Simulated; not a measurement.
# NbC (Niobocarbide, Fm-3m) under biaxial strain in the (111) plane

Aim: how do the optical modes of NbC (Niobocarbide, Fm-3m) shift and split under this strain?

Calculated with an electronic-structure code; DFT PBEsol, scalar-relativistic, plane waves, PAW; PAW set soft_1.

## Step 1: Starting point

The structure is cubic, space group Fm-3m (No. 225). Conventional cell: a = 4.469 Å, b = 4.469 Å, c = 4.469 Å, α = 90.00°, β = 90.00°, γ = 90.00°. Nearest to C lie 6 Nb at 2.23 Å. Nearest to Nb lie 6 C at 2.23 Å. Farther neighbours are not listed.

Structure file:

```cif
data_structure
_symmetry_space_group_name_H-M 'Fm-3m'
_symmetry_Int_Tables_number 225
_cell_length_a 4.4691
_cell_length_b 4.4691
_cell_length_c 4.4691
_cell_angle_alpha 90.000
_cell_angle_beta 90.000
_cell_angle_gamma 90.000
_cell_volume 89.26
loop_
_atom_site_label
_atom_site_type_symbol
_atom_site_symmetry_multiplicity
_atom_site_Wyckoff_symbol
_atom_site_fract_x
_atom_site_fract_y
_atom_site_fract_z
_atom_site_occupancy
C1 C 4 b 0.50000 0.00000 0.00000 1
Nb1 Nb 4 a 0.00000 0.00000 0.00000 1
```

## Step 2: Bringing the structure to rest

The cell and atoms are relaxed, since residual forces and stress would shift the frequencies.

input.yaml reads:

```yaml
crystal:
  lattice:
    - [0.0, 2.23455, 2.23455]
    - [2.23455, 0.0, 2.23455]
    - [2.23455, 2.23455, 0.0]
  atoms:
    - { symbol: C, position: [0.5, 0.5, 0.5] }
    - { symbol: Nb, position: [0.0, 0.0, 0.0] }
kpoints:
  mp_grid: { grid: [16, 16, 16] }
hamiltonian:
  xc: pbesol
  pseudopotentials: { kind: paw, paw: { folder: soft_1 }, xc_functional: pbe }
scf:
  occupations: { method: gaussian, width: 0.1 }
output:
  forces: true
  stress: true
  eigenvalues: true
  write_density: true
  write_potential: true
  elf: true
  volumetric_format: npy
relax:
  adjacent_minimum: "off"
  f_tol: 0.005
  max_steps: 80
  cell: { stress_tol: 0.05 }
```

Launch:

```sh
dft run input.yaml --threads 4 --pin off --max-ram 10240MiB --backend cpu --events-out ev --progress --plain --runs-dir out
```

Numbers of over 12 decimals in the logs are rounded to 6 here.

Log:

```text
Engine: dft, aarch64-unknown-linux-gnu
Pseudopotentials: kind: paw
Pseudopotential: C, paw, valence charge 4, recommended cutoff 420 eV (normal), soft_1/C.paw
Pseudopotential: Nb, paw, valence charge 13, recommended cutoff 420 eV (normal), soft_1/Nb.paw
Functional definition: PBEsol
  exchange = pbesol_x
  correlation = pbesol_c
Crystal: 2 atoms, lattice volume = 22.315 Å³
Basis set: ecut = 420 eV, 411 PW (Γ), exchange–correlation on 48×48×48 points (8 copies of the dense FFT grid, shifted against one another)
Bands: 13, of which v1, the nominal top of the filled ones, is band 9 counted from 1 (8 counted from 0)
Symmetry: 48 space group operations
Space group: Fm-3m (ITA 225), of the structure as read, at distance tolerance 2.8e-5 Å
k-points: 145 of 4096
Non-local potential: C, projectors of the file, l = 0: 2, l = 1: 2, l = 2: 1
Non-local potential: Nb, projectors of the file, l = 0: 3, l = 1: 2, l = 2: 2, l = 3: 1
PAW form: soft (Blöchl's): semilocal exchange-correlation on the pseudo side does not see the compensation charge
PAW frozen core: C, regenerated for the run's functional, and the local potential with it (the file was generated under x = pbe(κ = 0.804, μ = 0.219515), c = pbe(β = 0.066725))
PAW frozen core: Nb, regenerated for the run's functional, and the local potential with it (the file was generated under x = pbe(κ = 0.804, μ = 0.219515), c = pbe(β = 0.066725))
PAW one-centre angular grid: C, 110 points (default); XC on 64 Gauss nodes
PAW one-centre angular grid: Nb, 590 points (default); XC on 64 Gauss nodes
Initial density: superposition of atomic densities (chi_scale 0.1, normalization cell, long waves kept (reshape's long-wave potential 0.00 eV rms))
Initial wavefunctions: pseudopotential atomic-orbital guess
Functional: x = pbesol(κ = 0.804, μ = 0.123457), c = pbesol(β = 0.046)
SCF iter   1: F=—  HF=-4745.556419 eV  |F-HF|=—  |Δ(HF+E_count)|=         —  Δρ=1.59e-1  dr2=8.34e0  ethr=3.10e-3  ⟨swp⟩=5.0  Hψ=9135  notcnv=0
preconditioner: auto → none  [metal: Δε(μ)=0.006 eV  Ē_g=10.626 eV  σ=0.100 eV  W_gap=0.04  n_scr=8 (ndim 8)  ℏωp=23.6 eV  f_vac=0.000  D(μ)=0.82/eV (n_scr^D=8)  sad-step TF]
SCF iter   2: F=—  HF=-4744.478769 eV  |F-HF|=—  |Δ(HF+E_count)|=    1.08e0  Δρ=1.13e-1  dr2=4.20e0  ethr=3.10e-3  ⟨swp⟩=2.1  Hψ=3697  notcnv=0  defer=53
SCF iter   3: F=—  HF=-4743.440599 eV  |F-HF|=—  |Δ(HF+E_count)|=    1.04e0  Δρ=1.99e-2  dr2=1.22e-1  ethr=3.10e-3  ⟨swp⟩=2.7  Hψ=3598  notcnv=0  defer=53
SCF iter   4: F=—  HF=-4743.414649 eV  |F-HF|=—  |Δ(HF+E_count)|=   2.59e-2  Δρ=1.23e-3  dr2=1.46e-4  ethr=7.16e-4  ⟨swp⟩=2.0  Hψ=3603  notcnv=0  defer=53
SCF iter   5: F=—  HF=-4743.414815 eV  |F-HF|=—  |Δ(HF+E_count)|=   1.65e-4  Δρ=2.43e-4  dr2=5.88e-6  ethr=8.59e-7  ⟨swp⟩=2.1  Hψ=2611  notcnv=0  defer=53
SCF iter   6: F=—  HF=-4743.414818 eV  |F-HF|=—  |Δ(HF+E_count)|=   2.70e-6  Δρ=1.73e-5  dr2=1.45e-8  ethr=5.88e-10  ⟨swp⟩=8.1  Hψ=12095  notcnv=0
SCF iter   7: F=-4743.414818 eV  HF=-4743.414818 eV  |F-HF|=1.57e-9  |Δ(HF+E_count)|=   1.99e-8  Δρ=2.66e-6  dr2=1.99e-9  ethr=8.53e-11  ⟨swp⟩=4.6  Hψ=9165  notcnv=0
SCF 1 converged in 7 iterations: F = -4743.414818 eV  dr2 = 1.99e-9
  greatest PAW one-centre occupation: 0.998 electrons in one spin orbital (limit 2), on the Nb atom at site 1 (counted from 0), in its partial waves of l = 0
relax step   1: F+E_penalty+E_count = -4743.41481757 eV  Δ(F+E_penalty+E_count) = +0.000e0 eV  max|allowed force component| = 6.278e-30 eV/Å  Δτ_max = 0.0000 Å  P = -4.033 GPa  Ω = 22.315 Å³  (7 SCF iters, dr2 threshold 1.00e-7 eV, accepted)
Crystal: 2 atoms, lattice volume = 21.881 Å³
Initial density: handed on by an earlier stage of this run
Initial wavefunctions: those handed on with the density
iter 1 solved again at ethr=3.89e-5 eV; its pass at ethr=3.10e-3 eV (dr2=6.61e-3 eV) is discarded
SCF iter   1: F=—  HF=-4743.419273 eV  |F-HF|=—  |Δ(HF+E_count)|=         —  Δρ=4.76e-3  dr2=6.28e-3  ethr=3.89e-5  ⟨swp⟩=1.0  Hψ=10812  notcnv=0
preconditioner: auto → none  [metal: Δε(μ)=0.051 eV  Ē_g=9.566 eV  σ=0.100 eV  W_gap=0.28  n_scr=8 (ndim 8)  ℏωp=23.8 eV  f_vac=0.000  D(μ)=0.70/eV (n_scr^D=0)]
SCF iter   2: F=—  HF=-4743.418076 eV  |F-HF|=—  |Δ(HF+E_count)|=   1.20e-3  Δρ=1.90e-3  dr2=1.06e-3  ethr=3.69e-5  ⟨swp⟩=1.2  Hψ=1947  notcnv=0
SCF iter   3: F=—  HF=-4743.417830 eV  |F-HF|=—  |Δ(HF+E_count)|=   2.46e-4  Δρ=2.57e-4  dr2=1.32e-5  ethr=6.23e-6  ⟨swp⟩=1.6  Hψ=2146  notcnv=0
SCF iter   4: F=—  HF=-4743.417828 eV  |F-HF|=—  |Δ(HF+E_count)|=   1.30e-6  Δρ=3.51e-5  dr2=1.39e-7  ethr=7.75e-8  ⟨swp⟩=2.1  Hψ=2335  notcnv=0
iter 5 did not close the SCF: its close was put off for the readings that it lacked (scf_convergence_deferred on its scf_iter line)
SCF iter   5: F=-4743.417829 eV  HF=-4743.417829 eV  |F-HF|=8.91e-10  |Δ(HF+E_count)|=   4.78e-8  Δρ=5.86e-6  dr2=3.46e-9  ethr=8.16e-10  ⟨swp⟩=2.5  Hψ=2909  notcnv=0
SCF iter   6: F=-4743.417829 eV  HF=-4743.417829 eV  |F-HF|=1.42e-10  |Δ(HF+E_count)|=  6.78e-10  Δρ=7.83e-7  dr2=1.69e-10  ethr=2.04e-11  ⟨swp⟩=4.8  Hψ=8816  notcnv=0
SCF 2 converged in 6 iterations: F = -4743.417829 eV  dr2 = 1.69e-10
relax step   2: F+E_penalty+E_count = -4743.41782855 eV  Δ(F+E_penalty+E_count) = -3.011e-3 eV  max|allowed force component| = 3.024e-30 eV/Å  Δτ_max = 0.0000 Å  P = +2.199 GPa  Ω = 21.881 Å³  energy of the carried Pulay correction = +3.844e-4 eV  (6 SCF iters, dr2 threshold 2.00e-7 eV, accepted)
Crystal: 2 atoms, lattice volume = 22.032 Å³
iter 1 solved again at ethr=4.86e-6 eV; its pass at ethr=3.10e-3 eV (dr2=8.26e-4 eV) is discarded
SCF iter   1: F=—  HF=-4743.418888 eV  |F-HF|=—  |Δ(HF+E_count)|=         —  Δρ=1.68e-3  dr2=7.94e-4  ethr=4.86e-6  ⟨swp⟩=1.0  Hψ=10357  notcnv=0
preconditioner: auto → none  [metal: Δε(μ)=0.090 eV  Ē_g=9.484 eV  σ=0.100 eV  W_gap=0.48  n_scr=8 (ndim 8)  ℏωp=23.7 eV  f_vac=0.000  D(μ)=0.72/eV (n_scr^D=0)]
SCF iter   2: F=—  HF=-4743.418736 eV  |F-HF|=—  |Δ(HF+E_count)|=   1.51e-4  Δρ=6.73e-4  dr2=1.34e-4  ethr=4.67e-6  ⟨swp⟩=1.2  Hψ=1950  notcnv=0
SCF iter   3: F=—  HF=-4743.418705 eV  |F-HF|=—  |Δ(HF+E_count)|=   3.14e-5  Δρ=9.04e-5  dr2=1.65e-6  ethr=7.89e-7  ⟨swp⟩=1.6  Hψ=2161  notcnv=0
iter 4 did not close the SCF: its close was put off for the readings that it lacked (scf_convergence_deferred on its scf_iter line)
SCF iter   4: F=-4743.418705 eV  HF=-4743.418705 eV  |F-HF|=5.67e-10  |Δ(HF+E_count)|=   3.20e-7  Δρ=1.25e-5  dr2=1.72e-8  ethr=9.68e-9  ⟨swp⟩=2.1  Hψ=2362  notcnv=0
iter 5 did not close the SCF: its close was put off for the readings that it lacked (scf_convergence_deferred on its scf_iter line)
SCF iter   5: F=-4743.418705 eV  HF=-4743.418705 eV  |F-HF|=7.37e-11  |Δ(HF+E_count)|=   6.34e-9  Δρ=1.98e-6  dr2=3.79e-10  ethr=1.01e-10  ⟨swp⟩=2.3  Hψ=2823  notcnv=0
SCF iter   6: F=-4743.418705 eV  HF=-4743.418705 eV  |F-HF|=1.73e-11  |Δ(HF+E_count)|=  9.64e-11  Δρ=2.75e-7  dr2=2.13e-11  ethr=2.23e-12  ⟨swp⟩=4.1  Hψ=8138  notcnv=0
SCF 3 converged in 6 iterations: F = -4743.418705 eV  dr2 = 2.13e-11
relax step   3: F+E_penalty+E_count = -4743.41870474 eV  Δ(F+E_penalty+E_count) = -8.762e-4 eV  max|allowed force component| = 3.123e-30 eV/Å  Δτ_max = 0.0000 Å  P = -0.044 GPa  Ω = 22.032 Å³  energy of the carried Pulay correction = +2.496e-4 eV  (6 SCF iters, dr2 threshold 2.00e-7 eV, accepted)
[...]
relax step   4: F+E_penalty+E_count = -4743.41846501 eV  Δ(F+E_penalty+E_count) = +2.397e-4 eV  max|allowed force component| = 3.188e-30 eV/Å  Δτ_max = 0.0000 Å  P = -0.059 GPa  Ω = 22.032 Å³  stress off target by 5.93e-2 GPa  SCF on the basis re-selected at this cell (its energy is not comparable with the rows above)  (8 SCF iters)
[...]
relax step   5: F+E_penalty+E_count = -4743.41846938 eV  Δ(F+E_penalty+E_count) = -4.370e-6 eV  max|allowed force component| = 2.136e-30 eV/Å  Δτ_max = 0.0000 Å  P = -0.001 GPa  Ω = 22.028 Å³  energy of the carried Pulay correction = +3.617e-6 eV  (7 SCF iters, accepted)
iter 1 solved again at ethr=2.87e-8 eV; its pass at ethr=3.10e-3 eV (dr2=4.88e-6 eV) is discarded
SCF iter   1: F=—  HF=-4743.418460 eV  |F-HF|=—  |Δ(HF+E_count)|=         —  Δρ=1.53e-6  dr2=2.03e-10  ethr=2.87e-8  ⟨swp⟩=3.2  Hψ=14978  notcnv=0
eigensolver tolerance schedule: the retry pair's looser diagonalisation over-reported the residual by 24025.13 of it (diagonalisation noise at 0.29 of the residual, at the tolerance the schedule requests for it); recorded, not acted on — ethr = c·dr2/N_el stays at c = 1.0e-1
preconditioner: auto → none  [metal: Δε(μ)=0.082 eV  Ē_g=9.491 eV  σ=0.100 eV  W_gap=0.44  n_scr=8 (ndim 8)  ℏωp=23.7 eV  f_vac=0.000  D(μ)=0.71/eV (n_scr^D=0)]
SCF iter   2: F=—  HF=-4743.418460 eV  |F-HF|=—  |Δ(HF+E_count)|=   7.94e-7  Δρ=7.47e-7  dr2=4.06e-11  ethr=1.20e-12  ⟨swp⟩=3.0  Hψ=3933  notcnv=0
iter 3 did not close the SCF: its close was put off for the readings that it lacked (scf_convergence_deferred on its scf_iter line)
SCF iter   3: F=-4743.418460 eV  HF=-4743.418460 eV  |F-HF|=4.55e-12  |Δ(HF+E_count)|=  6.37e-12  Δρ=4.24e-7  dr2=9.99e-12  ethr=1.00e-12  ⟨swp⟩=1.0  Hψ=1885  notcnv=0
iter 4 did not close the SCF: its close was put off for the readings that it lacked (scf_convergence_deferred on its scf_iter line)
SCF iter   4: F=-4743.418460 eV  HF=-4743.418460 eV  |F-HF|=0.00e0  |Δ(HF+E_count)|=  7.28e-12  Δρ=2.99e-8  dr2=2.31e-13  ethr=1.00e-12  ⟨swp⟩=1.0  Hψ=1885  notcnv=0
iter 5 did not close the SCF: its close was put off for the readings that it lacked (scf_convergence_deferred on its scf_iter line)
SCF iter   5: F=-4743.418460 eV  HF=-4743.418460 eV  |F-HF|=9.09e-13  |Δ(HF+E_count)|=  9.09e-13  Δρ=1.08e-8  dr2=2.43e-14  ethr=1.00e-12  ⟨swp⟩=1.0  Hψ=1885  notcnv=0
iter 6 did not close the SCF: its close was put off for the readings that it lacked (scf_convergence_deferred on its scf_iter line)
SCF iter   6: F=-4743.418460 eV  HF=-4743.418460 eV  |F-HF|=9.09e-13  |Δ(HF+E_count)|=  2.73e-12  Δρ=4.16e-9  dr2=4.64e-15  ethr=1.00e-12  ⟨swp⟩=1.0  Hψ=1885  notcnv=0
SCF iter   7: F=-4743.418460 eV  HF=-4743.418460 eV  |F-HF|=9.09e-13  |Δ(HF+E_count)|=  2.73e-12  Δρ=1.53e-9  dr2=5.97e-16  ethr=1.00e-12  ⟨swp⟩=2.0  Hψ=4886  notcnv=0
SCF 6 converged in 7 iterations: F = -4743.418460 eV  dr2 = 5.97e-16
relax step   6: F+E_penalty+E_count = -4743.41845952 eV  Δ(F+E_penalty+E_count) = +9.856e-6 eV  max|allowed force component| = 2.334e-30 eV/Å  Δτ_max = 0.0000 Å  P = -0.001 GPa  Ω = 22.028 Å³  stress off target by 7.86e-4 GPa  SCF on the basis re-selected at this cell (its energy is not comparable with the rows above)  (7 SCF iters)
basis re-selected at this cell: Δ(F+E_penalty+E_count) = +9.856e-6 eV, ΔP = -0.000 GPa vs the last step (what re-selecting the basis moved, of the pressure what is left beyond the Pulay correction that the steps carried, after the strain that the cell walked since its last selection, with what the two solves' SCF thresholds leave and, on support functions, any second-order correction that the steps lacked; it is no m [...]
SCF converged after 7 iterations
Free energy (F): -4743.418460 eV
Harris-Foulkes:  -4743.418460 eV  (|F-HF|=9.09e-13)
Internal energy: -4743.414888 eV  (E = F + TS)
E sigma→0 (E₀):  -4743.416674 eV
Entropy (-TS):   -0.003572 eV (-1.786 meV/atom)
Fermi energy:    18.948956 eV
--- Per-component energies (eV) ---
  E_band       = -29.351197
  E_kinetic    = 460.959988
  E_local      = -641.021764  (includes V_loc(G=0)·N_el)
  E_nonlocal   = 117.318100
  E_hartree    = 209.427481
  E_xc         = -213.169449
  E_vxc        = -260.311383  (∫ρ·V_xc dr)
  E_paw        = -3121.394169  (= ΣΔE_a)
  E_vpaw       = -125.151146  (= ΣTr[D̂ρ^β])
  E_aug_tail   = 0.000047  (compensation charges beyond the density's cutoff)
  E_ewald      = -1555.744932
  E_core_change = 0.209810  (= ΣΔE_core)
  E_smearing   = -0.003572  (= −TS)
  E_closure    = 0.000000  (closes the sum)
  Σ components = -4743.418460   (vs F -4743.418460, Δ=0.00e0)
--- Forces (eV/Å), atoms counted from 1 ---
  atom   1  C      0.00000000    -0.00000000    -0.00000000
  atom   2  Nb    -0.00000000     0.00000000     0.00000000
  max |Σ_I F_I| component: 4.27e-30 eV/Å
--- Stress (GPa, compression-positive) ---
       -0.000786      -0.000000      -0.000000
       -0.000000      -0.000786      -0.000000
       -0.000000       0.000000      -0.000786
  P = ⅓ Tr σ = -0.0008 GPa (-0.008 kbar)
--- Band table (eV; the first three rows and the last of 145) ---
  k-point 0: bands = [... 5 lower, 17.6153, 17.6153, 17.6153, 18.7608, 18.7608, 18.7608, 19.3318, 19.3318]
  k-point 1: bands = [... 5 lower, 17.1538, 17.4543, 17.4543, 18.1571, 18.1571, 19.0257, 20.2970, 20.2970]
  k-point 2: bands = [... 5 lower, 16.2632, 16.6659, 16.6659, 18.2244, 18.2244, 19.4035, 21.6083, 21.6083]
  k-point 144: bands = [... 5 lower, 14.2751, 14.5423, 14.5423, 20.5386, 20.5386, 22.3022, 24.2738, 24.5410]
--- Relaxed structure (4 steps of the walk, 4 accepted, 2 SCFs on fresh bases) ---
  F+E_penalty+E_count = -4743.41845952 eV   max|allowed force component| = 2.334e-30 eV/Å   (the final SCF, on the basis selected at the relaxed cell)
  cell:  # Å, volume = 22.0283 Å³
    - [0, 2.224933, 2.224933]
    - [2.224933, 0, 2.224933]
    - [2.224933, 2.224933, 0]
  atoms:
    - { symbol: C, position: [0.5, 0.5, 0.5] }
    - { symbol: Nb, position: [0, 0, 0] }
```

The job ended after 4.5 s (4 threads of Arm Neoverse V2, shared host; peak memory 0.35 GiB; 16 s of CPU time).

The steps of the relaxation:

| step | energy less that of the first step (eV) | largest force component (eV/Å) | pressure (GPa) | volume (Å³) |
| --- | --- | --- | --- | --- |
| 1 | 0.0000 | 0.0000 | -4.03 | 22.32 |
| 2 | -0.0030 | 0.0000 | 2.20 | 21.88 |
| 3 | -0.0039 | 0.0000 | -0.04 | 22.03 |
| 4* | -0.0036 | 0.0000 | -0.06 | 22.03 |
| 5 | -0.0037 | 0.0000 | 0.00 | 22.03 |
| 6* | -0.0036 | 0.0000 | 0.00 | 22.03 |

Relaxation steps marked * repeat the geometry before them on a plane-wave basis chosen anew for their cell, so energy and pressure can jump there.

Forces are held to the 48 operations that the run works with; a distortion that breaks them can't arise in this run.

```
conventional cell, symmetrised  before  after  change
                         a (Å)   4.469  4.450  -0.4 %
                         b (Å)   4.469  4.450  -0.4 %
                         c (Å)   4.469  4.450  -0.4 %
              volume (Å³/atom)   11.16  11.01  -1.3 %
```

The relaxed structure:

```xyz
2
Lattice="0.0000 2.2249 2.2249 2.2249 0.0000 2.2249 2.2249 2.2249 0.0000" Properties=species:S:1:pos:R:3 pbc="T T T"
C     2.2249    2.2249    2.2249
Nb    0.0000    0.0000    0.0000
```

This step gave:

- pressure: -7.86e-4 GPa
- volume per atom: 11.01 Å³
- gap on the k-mesh: 0 eV

Electrostatic potential energy in the ac plane of the conventional cell at fractional y = 0.000, with atoms of C and Nb within 0.2 Å of it. With pseudopotentials it is smooth inside the atoms' cores, unlike the true potential.

Values in eV, 14 rows by 14 columns, each cell a mean:
```
-55 -45 -19   7  13  -5 -34 -41 -21   8  12  -5 -33 -52
-37 -26  -5  12  16  11  -5 -10   3  15  15   5 -16 -33
 -7   0  10  16  18  16  13  12  15  17  17  14   5  -5
 11  14  17  18  16  12   7   5   9  14  17  17  15  12
  5  12  17  17  10  -5 -19 -23 -13   4  14  17  15   8
-28 -10  12  14   0 -26 -45 -49 -37 -13   9  15   3 -21
-48 -28   5  11  -7 -37 -55 -56 -49 -23   5  12 -10 -41
-41 -21   8  12  -5 -33 -52 -55 -45 -19   7  13  -5 -34
-10   3  15  15   5 -16 -33 -37 -26  -5  12  16  11  -5
 12  15  17  17  14   5  -5  -7   0  10  16  18  16  13
  5   9  14  17  17  15  12  11  14  17  18  16  12   7
-23 -13   4  14  17  15   8   5  12  17  17  10  -5 -19
-49 -37 -13   9  15   3 -21 -28 -10  12  14   0 -26 -45
-56 -49 -23   5  12 -10 -41 -48 -28   5  11  -7 -37 -55
```
Columns run along a (4.4 Å; values clipped at the 3rd and 97th percentile), rows up along c (4.4 Å), edges of the conventional cell, whose origin can differ from the input's. Atoms in or near the plane, at fractional coordinates: C at (0.50, 0.00), C at (0.00, 0.50), Nb at (0.00, 0.00), Nb at (0.50, 0.50).

ELF in the ac plane of the conventional cell at fractional y = 0.000, with atoms of C and Nb within 0.2 Å of it. It is the smooth field of the valence electrons, not physical close to the nuclei.

Values, 14 rows by 14 columns, each cell a mean:
```
0.44 0.70 0.59 0.27 0.57 0.71 0.39 0.26 0.61 0.72 0.36 0.38 0.70 0.54
0.71 0.67 0.39 0.22 0.53 0.75 0.71 0.70 0.76 0.68 0.34 0.26 0.56 0.70
0.42 0.32 0.19 0.22 0.40 0.53 0.57 0.57 0.56 0.47 0.29 0.18 0.26 0.38
0.36 0.35 0.33 0.27 0.22 0.22 0.27 0.29 0.25 0.21 0.23 0.29 0.34 0.36
0.71 0.71 0.61 0.33 0.19 0.39 0.59 0.61 0.51 0.28 0.21 0.47 0.68 0.72
0.51 0.69 0.71 0.35 0.32 0.67 0.70 0.63 0.71 0.51 0.25 0.56 0.76 0.61
0.10 0.51 0.71 0.36 0.42 0.71 0.44 0.24 0.63 0.61 0.29 0.57 0.70 0.26
0.26 0.61 0.72 0.36 0.38 0.70 0.54 0.44 0.70 0.59 0.27 0.57 0.71 0.39
0.70 0.76 0.68 0.34 0.26 0.56 0.70 0.71 0.67 0.39 0.22 0.53 0.75 0.71
0.57 0.56 0.47 0.29 0.18 0.26 0.38 0.42 0.32 0.19 0.22 0.40 0.53 0.57
0.29 0.25 0.21 0.23 0.29 0.34 0.36 0.36 0.35 0.33 0.27 0.22 0.22 0.27
0.61 0.51 0.28 0.21 0.47 0.68 0.72 0.71 0.71 0.61 0.33 0.19 0.39 0.59
0.63 0.71 0.51 0.25 0.56 0.76 0.61 0.51 0.69 0.71 0.35 0.32 0.67 0.70
0.24 0.63 0.61 0.29 0.57 0.70 0.26 0.10 0.51 0.71 0.36 0.42 0.71 0.44
```
Columns run along a (4.4 Å), rows up along c (4.4 Å), edges of the conventional cell, whose origin can differ from the input's. Atoms in or near the plane, at fractional coordinates: C at (0.50, 0.00), C at (0.00, 0.50), Nb at (0.00, 0.00), Nb at (0.50, 0.50).

Valence density in the ac plane of the conventional cell at fractional y = 0.000, with atoms of C and Nb within 0.2 Å of it. It is the smooth field of the valence electrons, not physical close to the nuclei.

Values in e/Å³, 14 rows by 14 columns, each cell a mean:
```
5.0 4.5 2.0 0.6 0.6 1.2 1.6 1.6 1.5 0.8 0.5 1.0 3.3 5.0
3.7 2.6 1.0 0.4 0.4 0.8 1.2 1.3 1.0 0.6 0.4 0.6 1.7 3.3
1.2 0.8 0.4 0.3 0.3 0.4 0.6 0.7 0.5 0.4 0.3 0.3 0.6 1.0
0.6 0.5 0.3 0.2 0.3 0.4 0.6 0.7 0.5 0.3 0.2 0.3 0.4 0.5
0.9 0.7 0.5 0.3 0.4 1.0 2.0 2.3 1.5 0.6 0.3 0.4 0.6 0.8
1.6 1.2 0.7 0.5 0.8 2.6 4.5 4.8 3.7 1.5 0.5 0.5 1.0 1.5
1.6 1.6 0.9 0.6 1.2 3.7 5.0 4.7 4.8 2.3 0.7 0.7 1.3 1.6
1.6 1.5 0.8 0.5 1.0 3.3 5.0 5.0 4.5 2.0 0.6 0.6 1.2 1.6
1.3 1.0 0.6 0.4 0.6 1.7 3.3 3.7 2.6 1.0 0.4 0.4 0.8 1.2
0.7 0.5 0.4 0.3 0.3 0.6 1.0 1.2 0.8 0.4 0.3 0.3 0.4 0.6
0.7 0.5 0.3 0.2 0.3 0.4 0.5 0.6 0.5 0.3 0.2 0.3 0.4 0.6
2.3 1.5 0.6 0.3 0.4 0.6 0.8 0.9 0.7 0.5 0.3 0.4 1.0 2.0
4.8 3.7 1.5 0.5 0.5 1.0 1.5 1.6 1.2 0.7 0.5 0.8 2.6 4.5
4.7 4.8 2.3 0.7 0.7 1.3 1.6 1.6 1.6 0.9 0.6 1.2 3.7 5.0
```
Columns run along a (4.4 Å), rows up along c (4.4 Å), edges of the conventional cell, whose origin can differ from the input's. Atoms in or near the plane, at fractional coordinates: C at (0.50, 0.00), C at (0.00, 0.50), Nb at (0.00, 0.00), Nb at (0.50, 0.50).

In this step the volume went from 11.16 to 11.01 Å³/atom.

(Part 1 of 3 ends here.)

[Logs are printed without paths, hosts, clocks, repeated set-up lines and the standing remarks that a program may print on its own settings, such as how far it seeks lower states.]

[Hosts, paths, dates, database ids (printed as entryN), source tags and the programs' standing remarks are cut or masked in the printed files.]
